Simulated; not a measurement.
# BP (F-43m): Ca_B-H, q = 0, part 2 of 2

Aim: the structure, spin and electronic states of Ca_B-H in BP (F-43m) with charge 0. The model is a cell of 64 host atoms with 1 Ca put on a site of the host and 1 H added.

Plane-wave PAW DFT, r2SCAN; relaxation and single points of a defect supercell.

So far. Step 2 (Relaxation, r2SCAN): Neighbours of the added atoms: H65: P8 1.38, P5 2.00, P7 2.00 Å.

## (3) Levels and charges at this geometry

Level of this step: plane-wave PAW DFT, r2SCAN; single point of a neutral defect supercell on the structure relaxed with r2SCAN.

Defect states can disperse in a cell of this size, so the energy is taken again at a 2×2×2 shifted mesh, on the relaxed structure. This run also reports how far each state near the gap is spread.

The sampling is now a 2×2×2 shifted mesh.

q0.point/input.yaml

```yaml
crystal:
  checkpoint: "../q0.relax_smeared.run"
  host: checkpoint
basis:
  ecutwfc: 500
  xc_grid: 2
hamiltonian:
  xc: r2scan
kpoints:
  mp_grid: { grid: [2, 2, 2], shift: [0.5, 0.5, 0.5] }
scf:
  occupations: { method: fermi_dirac, width: 0.01 }
  max_iter: 100
output:
  forces: true
  eigenvalues: true
  charged_corrections:
    epsilon: 9.31
    static_epsilon: 9.42
    defect_position: [0.5, 0.5, 0.5]
  eigenstates: { localisation: true }
  populations: true
  band_densities: [{ bands: [v1, v1] }, { bands: [c1, c1] }]
  write_density: true
  write_potential: true
  volumetric_format: npy
checkpoint:
  read: "../q0.relax_smeared.run"
  write: "../q0.point.run"
  compress: false
  write_wavefunctions: false
  write_every: 100000
```

The run is started by

```sh
$ dft run input.yaml --threads 4 --pin off --max-ram 9420MiB --backend cpu --events-out ev --progress --plain --runs-dir out
```

Numbers of over 12 decimals in the logs are rounded to 6 here.

The log of the run:

```text
[...]
crystal.checkpoint: the structure is that of <dir>, a `relax` run, at its step 13: its result, under r2scan at a charge of 0 e; 65 atoms read, 0 with a starting moment; crystal.structure_sha256 for this input is
[...]
Crystal: 65 atoms, lattice volume = 746.904 Å³
Basis set: ecut = 500 eV, 18949 PW (Γ), exchange–correlation on 144×144×144 points (8 copies of the dense FFT grid, shifted against one another)
Bands: 197, of which v1, the nominal top of the filled ones, is band 132 counted from 1 (131 counted from 0)
Symmetry: 1 space group operations
[...]
k-points: 4 of 8 (time reversal used)
[...]
SCF iter   7: F=-31008.049511 eV  HF=-31008.049511 eV  |F-HF|=5.45e-9  |Δ(HF+E_count)|=   6.47e-9  Δρ=7.24e-7  dr2=9.93e-9  dr2_τ=5.28e-10  ethr=3.79e-11  ⟨swp⟩=12.8  Hψ=5192  notcnv=0
SCF 1 converged in 7 iterations: F = -31008.049511 eV  dr2 = 9.93e-9
[...]
SCF converged after 7 iterations
Free energy (F): -31008.049511 eV
[...]
Internal energy: -31008.049511 eV  (E = F + TS)
E sigma→0 (E₀):  -31008.049511 eV
Fermi energy:    10.475604 eV
[...]
--- Forces (eV/Å), atoms counted from 1 ---
  atom   1  B     -0.02025157    -0.02092216     0.01687822
  atom   2  B     -0.04152770     0.03916890    -0.06114299
  [... 5 atoms left out ...]
  atom   8  P      0.06225038     0.06176854    -0.00040252
  [... 18 atoms left out ...]
  atom  27  B     -0.01807173    -0.00390397    -0.05065018
  atom  28  B     -0.03820181     0.03369704    -0.04080487
  [... 2 atoms left out ...]
  atom  31  P      0.17569137    -0.13821082     0.03749379
  [... 14 atoms left out ...]
  atom  46  P     -0.17634696    -0.17509638    -0.13047974
  [... 3 atoms left out ...]
  atom  50  B      0.03388170    -0.03994205    -0.04018327
  atom  51  B     -0.00487823    -0.01835943    -0.05158700
  [... 1 atom left out ...]
  atom  53  P     -0.13524174     0.17692484     0.03434723
  [... 3 atoms left out ...]
  atom  57  Ca    -0.06927240    -0.07416651     0.30135855
  [... 2 atoms left out ...]
  atom  60  B      0.01431576    -0.04253984    -0.01033271
  [... 5 atoms left out ...]
  max |Σ_I F_I| component: 1.64e-3 eV/Å
--- Band table (eV) ---
[...]
[... further k-points left out ...]
--- Löwdin populations: 65 sites ---
  site symbol       q [e]
     0      B      3.6892
     1      B      3.6845
  [... 5 atoms left out ...]
     7      P      4.3688
  [... 18 atoms left out ...]
    26      B      3.7069
    27      B      3.6912
  [... 2 atoms left out ...]
    30      P      4.8036
  [... 14 atoms left out ...]
    45      P      4.7303
  [... 3 atoms left out ...]
    49      B      3.6909
    50      B      3.7066
  [... 1 atom left out ...]
    52      P      4.8035
  [... 3 atoms left out ...]
    56     Ca      8.2673
  [... 2 atoms left out ...]
    59      B      3.6872
  [... 5 atoms left out ...]
  spilling = 0.009892 (of n_electrons = 264.000000)
--- Band densities, each state counted as filled ---
  window                                       electrons  max residual (eV)  cut levels
  bands: [v1, v1]                               2.000000             2.3e-9           0
  bands: [c1, c1]                               2.000000             1.2e-4           0
```

It took 58 s on 4 threads of Arm Neoverse V2, shared host; peak memory 3.7 GiB.

Under r2SCAN at a 2×2×2 shifted mesh the largest force component on this structure is 0.30 eV/Å, so it isn't at rest in these settings.

States next to the filling edge at the first k-point, on the run's own zero (eigenstates.tsv). The participation number counts the atoms that a state is spread over, of 65; bands count from 0.

```
spin  band  energy (eV)  occupation  participation  largest share on  share
both   126        8.271        2.00           53.3                B9   0.03
both   127        8.456        2.00           22.3               P53   0.12
both   128        8.720        2.00           52.1               P31   0.04
both   129        8.853        2.00           57.3               P46   0.05
both   130        9.640        2.00           12.6               P53   0.17
both   131        9.807        2.00           10.5               P46   0.28
both   132       11.226        0.00           40.8                P8   0.08
both   133       11.306        0.00           59.7                P6   0.03
both   134       11.316        0.00           31.2                P8   0.11
both   135       11.735        0.00           59.8              Ca57   0.04
both   136       11.941        0.00           61.8               P46   0.03
```

Under r2SCAN at the first k-point of a 2×2×2 shifted mesh, the highest filled state is spread over 10 of 65 atoms, and the lowest empty one, 1.42 eV above it, is spread over 41 of 65 atoms.

Löwdin populations of the atoms near the centre, and their excess over far atoms of the same element, which can also hold differences between inequivalent host sites (the log counts sites from 0):

```
atom  distance from the centre (Å)  electrons  excess
Ca57                          0.67      8.267       -
 P53                          2.12      4.804   0.585
 P31                          2.13      4.804   0.585
  P8                          2.73      4.369   0.151
 P46                          2.79      4.730   0.512
 B50                          3.25      3.691  -0.014
 B51                          3.25      3.707   0.001
 B60                          3.25      3.687  -0.018
```

Smooth density of the highest filled band in the bc plane at fractional x = 0.500, through the centre, with atoms of B and Ca within 0.45 Å of it.

Values in units of 1e-2 Å⁻³, 13 rows by 16 columns, each cell a mean:
```
2.4 1.3 0.2 0.2 0.1 0.0 0.0 0.1 0.1 0.0 0.0 0.1 0.1 0.1 0.1 0.5
0.5 0.2 0.8 1.2 0.3 0.0 0.1 0.1 0.0 0.0 0.2 0.3 0.3 0.3 0.2 0.2
0.0 0.4 1.7 2.3 0.5 0.1 0.0 0.0 0.0 0.1 0.3 0.5 0.4 0.5 0.2 0.1
0.0 0.2 0.5 0.5 0.1 0.1 0.2 0.2 0.2 0.2 0.2 0.4 0.3 0.2 0.1 0.0
0.0 0.0 0.0 0.0 0.1 0.4 0.4 0.4 0.9 1.3 0.7 0.1 0.1 0.1 0.1 0.0
0.1 0.1 0.1 0.0 0.0 0.5 1.6 1.0 1.4 1.3 0.7 0.1 0.0 0.0 0.0 0.0
0.0 0.0 0.0 0.0 0.1 1.3 3.3 2.0 0.6 0.5 0.3 0.1 0.0 0.0 0.0 0.0
0.0 0.0 0.0 0.0 0.1 0.5 0.9 0.8 0.8 1.1 0.6 0.1 0.0 0.1 0.0 0.0
0.0 0.1 0.2 0.1 0.2 0.2 0.0 0.1 0.4 0.6 0.3 0.3 0.3 0.1 0.1 0.0
0.0 0.2 0.4 0.4 0.3 0.2 0.0 0.0 0.1 0.1 0.2 0.5 0.4 0.4 0.1 0.0
0.1 0.1 0.1 0.2 0.3 0.2 0.1 0.0 0.0 0.0 0.1 0.1 0.8 0.7 0.2 0.1
0.3 0.2 0.1 0.0 0.1 0.1 0.0 0.0 0.0 0.1 0.0 0.1 0.2 0.2 0.4 0.7
0.8 0.9 0.2 0.0 0.0 0.0 0.0 0.0 0.1 0.1 0.0 0.0 0.0 0.1 0.6 1.3
```
Columns run along b (9.1 Å), rows up along c (9.1 Å). Atoms in or near the plane, at fractional coordinates: B at (0.00, 0.00), B at (0.25, 0.24), B at (0.00, 0.50), B at (0.25, 0.76), B at (0.50, 0.00), B at (0.75, 0.25), Ca at (0.43, 0.50), B at (0.76, 0.75).

Smooth density of the lowest empty band in the bc plane at fractional x = 0.500, through the centre, with atoms of B and Ca within 0.45 Å of it.

Values in units of 1e-2 Å⁻³, 13 rows by 16 columns, each cell a mean:
```
0.2 0.2 0.4 0.5 0.4 0.3 0.1 0.1 0.1 0.2 0.4 0.5 0.4 0.3 0.1 0.1
0.1 0.1 0.1 0.2 0.3 0.2 0.1 0.1 0.1 0.1 0.2 0.2 0.2 0.1 0.1 0.2
0.2 0.1 0.1 0.2 0.4 0.6 0.3 0.2 0.1 0.1 0.1 0.1 0.2 0.2 0.2 0.2
0.2 0.2 0.2 0.2 0.5 0.7 0.3 0.2 0.1 0.2 0.2 0.1 0.1 0.2 0.2 0.2
0.2 0.2 0.1 0.1 0.3 0.3 0.1 0.2 0.1 0.2 0.2 0.1 0.1 0.2 0.2 0.1
0.5 0.4 0.3 0.5 0.7 0.6 0.9 1.1 0.2 0.1 0.2 0.2 0.3 0.4 0.2 0.1
0.4 0.4 0.4 0.7 0.7 0.7 1.6 3.2 1.2 0.2 0.2 0.3 0.4 0.4 0.2 0.0
0.2 0.1 0.4 0.7 0.4 0.1 0.5 0.5 0.2 0.2 0.2 0.2 0.3 0.2 0.1 0.1
0.1 0.1 0.1 0.5 0.7 0.2 0.3 0.3 0.2 0.1 0.0 0.1 0.2 0.1 0.1 0.1
0.2 0.3 0.4 0.5 1.4 1.1 0.3 0.2 0.1 0.1 0.1 0.1 0.2 0.2 0.2 0.2
0.3 0.6 0.9 0.8 0.3 0.6 0.4 0.2 0.1 0.1 0.1 0.1 0.1 0.1 0.1 0.2
0.3 0.5 0.6 0.4 0.2 0.3 0.2 0.1 0.2 0.1 0.2 0.2 0.2 0.2 0.1 0.2
0.2 0.3 0.5 0.5 0.4 0.3 0.1 0.1 0.2 0.3 0.4 0.5 0.5 0.4 0.2 0.1
```
Columns run along b (9.1 Å), rows up along c (9.1 Å). Atoms in or near the plane, at fractional coordinates: B at (0.00, 0.00), B at (0.25, 0.24), B at (0.00, 0.50), B at (0.25, 0.76), B at (0.50, 0.00), B at (0.75, 0.25), Ca at (0.43, 0.50), B at (0.76, 0.75).

Electrostatic potential energy in the bc plane at fractional x = 0.500, through the centre, with atoms of B and Ca within 0.45 Å of it. With pseudopotentials it is smooth inside the atoms' cores, unlike the true potential.

Values in eV, 13 rows by 16 columns, each cell a mean:
```
-22   4  10  11  11  10   8 -13 -24   2   9  11  11  10   7 -15
  9   8   8   8   8   8   8   9   9   8   8   9   9   8   8   9
 11  11   7 -21 -29   2  10  11  12  11   8 -15 -28   0  10  11
 12  11   6 -23 -30   2  11  12  12  12   8 -20 -35  -2  10  11
 10   8   7   8   8   8   7   7  10  11  10   8   7   8   8  10
-14   5   9  10   9  -1 -25 -25   1  11  12  12  12  10   8  -6
-42  -2  10  10   8  -9 -44 -44  -7  10  12  12  12  11   7 -30
  0   7   8  10   9   4  -9  -9   6  11  11  11  11   9   8   3
 11   9   8   3   1   8   9  10  11  11  10   3  -1   6   9  10
 12  11   5 -31 -40  -1  11  12  12  12   7 -27 -43  -5  10  12
 11   9   7  -9 -14   5   9  11  11  10   8  -4 -13   4   9  11
  5   7   7  10  10   9   8   6   5   7   8  10  10   9   8   6
-35   1  10  11  12  11   7 -24 -37  -2  10  11  12  11   6 -26
```
Columns run along b (9.1 Å; values clipped at the 3rd and 97th percentile), rows up along c (9.1 Å). Atoms in or near the plane, at fractional coordinates: B at (0.00, 0.00), B at (0.25, 0.24), B at (0.00, 0.50), B at (0.25, 0.76), B at (0.50, 0.00), B at (0.75, 0.25), Ca at (0.43, 0.50), B at (0.76, 0.75).

## (4) A twin run

A result that moves with a numerical setting isn't converged in it, so settings are changed against the first run's last step.

q0.try0/input.yaml

```yaml
crystal:
  lattice:
    - [9.07308355, 0.0, 0.0]
    - [0.0, 0.0, -9.07308355]
    - [0.0, 9.07308355, 0.0]
  atoms:
    - { symbol: B, position: [0.00023837, 0.00267045, 0.00081314] }
    - { symbol: B, position: [-0.00214357, 0.252881, 0.25085461] }
[... 5 atom lines left out ...]
    - { symbol: P, position: [0.32238003, 0.33336321, 0.32292712] }
[... 18 atom lines left out ...]
    - { symbol: B, position: [0.24694689, 0.50554938, 0.75441194] }
    - { symbol: B, position: [0.248104, 0.75487119, 0.50250559] }
[... 2 atom lines left out ...]
    - { symbol: P, position: [0.36550368, 0.63697756, 0.63496556] }
[... 2 atom lines left out ...]
    - { symbol: B, position: [0.50389346, 0.24757619, 0.24486487] }
[... 11 atom lines left out ...]
    - { symbol: P, position: [0.6807786, 0.32960176, 0.68131022] }
[... 3 atom lines left out ...]
    - { symbol: B, position: [0.50194952, 0.75475173, 0.24877707] }
    - { symbol: B, position: [0.75385922, 0.50549976, 0.24749116] }
[... 1 atom line left out ...]
    - { symbol: P, position: [0.63419565, 0.63655327, 0.3662261] }
[... 3 atom lines left out ...]
    - { symbol: Ca, position: [0.50233235, 0.42573658, 0.50372992] }
    - { symbol: B, position: [0.49835375, 0.75500059, 0.7525959] }
[... 1 atom line left out ...]
    - { symbol: B, position: [0.75191222, 0.75484, 0.49890733] }
[... 4 atom lines left out ...]
    - { symbol: H, position: [0.23706271, 0.24002441, 0.23767511] }
  host:
    repeats: [2, 2, 2]
    atoms:
      - { symbol: B, position: [0.0, 0.0, 0.0] }
      - { symbol: B, position: [0.0, 0.5, 0.5] }
      # ... 6 more atoms of the perfect host
basis:
  ecutwfc: 500
  xc_grid: 1
  precision: f64
hamiltonian:
  xc: r2scan
kpoints:
  mp_grid: { grid: [1, 1, 1] }
scf:
  occupations: { method: fermi_dirac, width: 0.01 }
  eigensolver: { kind: davidson }
  convergence: { dr2_threshold: 1.0e-08 }
  max_iter: 100
output:
  forces: true
  eigenvalues: true
  charged_corrections:
    epsilon: 9.31
    static_epsilon: 9.42
    defect_position: [0.5, 0.5, 0.5]
```

The log of the run:

```text
[...]
Crystal: 65 atoms, lattice volume = 746.904 Å³
Basis set: ecut = 500 eV, 18949 PW (Γ)
Bands: 197, of which v1, the nominal top of the filled ones, is band 132 counted from 1 (131 counted from 0)
Symmetry: 1 space group operations
[...]
k-points: 1
[...]
SCF iter   1: F=—  HF=-31001.223972 eV  |F-HF|=—  |Δ(HF+E_count)|=         —  Δρ=8.24e-3  dr2=1.24e0  dr2_τ=4.57e0  ethr=1.77e-3  ⟨swp⟩=13.0  Hψ=1169  notcnv=0
[...]
SCF iter   3: F=—  HF=-31002.367515 eV  |F-HF|=—  |Δ(HF+E_count)|=   2.69e-3  Δρ=1.58e-3  dr2=1.19e-2  dr2_τ=5.52e-4  ethr=4.43e-6  ⟨swp⟩=6.0  Hψ=691  notcnv=0  defer=2
automatic band count: iteration 3 solves 149 bands in place of 197: the levels show a gap, and the empty bands left out lie too high to hold charge; the band table lists the bands solved (type scf.n_extra_bands for more)
SCF iter   4: F=—  HF=-31002.369350 eV  |F-HF|=—  |Δ(HF+E_count)|=   1.84e-3  Δρ=1.95e-4  dr2=2.46e-4  dr2_τ=2.62e-5  ethr=4.43e-6  ⟨swp⟩=7.0  Hψ=322  notcnv=0
[...]
SCF iter   8: F=-31002.369551 eV  HF=-31002.369551 eV  |F-HF|=6.84e-10  |Δ(HF+E_count)|=   1.48e-8  Δρ=8.68e-7  dr2=6.71e-9  dr2_τ=3.42e-10  ethr=5.16e-11  ⟨swp⟩=4.0  Hψ=385  notcnv=0
SCF 1 converged in 8 iterations: F = -31002.369551 eV  dr2 = 6.71e-9
  Residual-converged pass: ⟨swp⟩=4.0  Hψ=388  notcnv=0  max |occ|·‖R‖ = 2.1e-6 eV (tolerance 2.1e-6 eV)  dr2=6.78e-9  dr2_τ=3.33e-10  dr2_onsite=1.65e-10  max |Δocc| = 0.0e0
[...]
SCF converged after 8 iterations
Free energy (F): -31002.369551 eV
[...]
Internal energy: -31002.369551 eV  (E = F + TS)
E sigma→0 (E₀):  -31002.369551 eV
Fermi energy:    10.366810 eV
[...]
--- Forces (eV/Å), atoms counted from 1 ---
  atom   1  B      0.00110400     0.00095042    -0.00048541
  atom   2  B     -0.00274174     0.00085975    -0.00388267
  [... 5 atoms left out ...]
  atom   8  P     -0.00256232    -0.00247221     0.00819845
  [... 18 atoms left out ...]
  atom  27  B     -0.00609291     0.00596060    -0.00510285
  atom  28  B     -0.00330370     0.00422384    -0.00232854
  [... 2 atoms left out ...]
  atom  31  P      0.00179181    -0.00190968    -0.00269017
  [... 14 atoms left out ...]
  atom  46  P      0.00880949     0.00959636     0.00042452
  [... 3 atoms left out ...]
  atom  50  B      0.00345235    -0.00305250    -0.00146191
  atom  51  B      0.00524013    -0.00567910    -0.00469308
  [... 1 atom left out ...]
  atom  53  P     -0.00006450     0.00231127    -0.00360214
  [... 3 atoms left out ...]
  atom  57  Ca    -0.00034213    -0.00079007     0.00497305
  [... 2 atoms left out ...]
  atom  60  B      0.00329943    -0.00186171    -0.00256940
  [... 5 atoms left out ...]
  max |Σ_I F_I| component: 7.69e-2 eV/Å
--- Band table (eV) ---
[...]
```

The job ended after 12 s (4 threads; peak memory 1 GiB).

The change under test: basis.xc_grid = 1 (was 2), scf.eigensolver.kind = "davidson", basis.precision = "f64" and scf.convergence.dr2_threshold = 1e-08. Keys that steer the run, such as step limits, occupations and the start, can differ too, as the input shows.

The energy moves by 0.008 eV against the sound run on this structure.

From the caveats of place-levels on the r2SCAN run of this state at a 2×2×2 shifted mesh, each cut to its opening words:

- charge 0: its displacements don't fall off away from the defect: farther atoms stand 0.036 Å off the host's places

## (5) Summary of results

* charge: 0
* total moment: none, the run has no spin polarisation
* energy gained in the first finished relaxation of this state as set up: 14.62 eV, from the start as set up
* largest displacement from the places given at the start: 0.83 Å
* atoms nearest to the centre: Ca 0.67, P 2.12, P 2.13, P 2.73, P 2.79, B 3.25, B 3.25, B 3.25, B 3.25, B 3.26, B 3.26, B 3.26, B 3.26, B 3.27 Å
* highest filled state at the first k-point: spread over 10 of 65 atoms
* lowest empty state at the first k-point: 1.42 eV above it, spread over 41 of 65 atoms

What this shows: At charge 0 the cell relaxes by 14.62 eV from its start (a figure that depends in part on that start) in its first finished relaxation; after the last one (r2SCAN) atoms stand up to 0.83 Å from the places given at the start; at the first k-point the highest filled state is spread over 10 of 65 atoms and the lowest empty one lies 1.42 eV above it. place-levels (r2SCAN) holds charge 0 at 0 μB. The energy fell by 14.622 eV from the randomly displaced start; against the sites as typed, P46 ends farthest off, by 0.83 Å, once the mean shift is taken out. Keep in mind: r2SCAN makes the gap too small and tends to spread out bound carriers; force components of up to 0.30 eV/Å remain in a run at the final settings.

[Logs are printed without paths, hosts, clocks, repeated set-up lines and the standing remarks that a program may print on its own settings, such as how far it seeks lower states.]

[Hosts, paths, dates, database ids (printed as entryN), source tags and the programs' standing remarks are cut or masked in the printed files.]

[A defect's name tells the site on which it was built; relaxed atoms can leave that site.]

[For some hosts the program warned that the k-mesh of the response run may be too coarse for force constants and the static dielectric constant; such warnings are not shown here.]
